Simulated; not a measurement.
## I4/m (COD entry) Ti5Te4, size series (72 atoms): a reference run and its variants

The cell holds 72 atoms: 40 Ti and 32 Te. Its edges and angles: a = 10.164 Å, b = 10.164 Å, c = 15.088 Å, α = 90.0°, β = 90.0°, γ = 90.0°. It derives from Ti5Te4 (I4/m, COD entry), repeated 1×1×4. I4/m (COD entry) Ti5Te4 (cell 10.16, 10.16, 3.772, 90, 90, 90), 1 x 1 x 4 conventional cells; every coordinate displaced by a Gaussian of 0.05 Å.

Geometry: as in the input.

Reference run: Kohn-Sham DFT, PBE, PAW (set soft_2, large core), plane waves, cutoff 420 eV, Γ point, fermi-dirac smearing of 0.025 eV.

* r.m.s. force component: 0.4657 eV/Å
* pressure: 0.8695 GPa
* spacing of highest filled and lowest empty level: 0.0061 eV
* SCF cycles: 14
* time: 19 s on 4 threads of AMD EPYC 9R45, shared host

Variants, in no order:
A. support functions medium
B. functional BLYP
C. cutoff 350 eV
D. functional r2SCAN (small core, 500 eV)

Q: Order the variants from the smallest to the largest r.m.s. change of the forces.

C, A, B, D.

```csv
variant,"Δ force, r.m.s. (meV/Å)",share of r.m.s. force (%)
C. cutoff 350 eV,0.83,0.178
A. support functions medium,1.72,0.369
B. functional BLYP,45.7,9.81
"D. functional r2SCAN (small core, 500 eV)",75.4,16.2
```

The main run has no spin polarisation, so moments on Ti can't form in it, and no Hubbard term.

[Logs are printed without paths, hosts, clocks, repeated set-up lines and the standing remarks that a program may print on its own settings, such as how far it seeks lower states.]

[Hosts, paths, dates, database ids (printed as entryN), source tags and the programs' standing remarks are cut or masked in the printed files.]
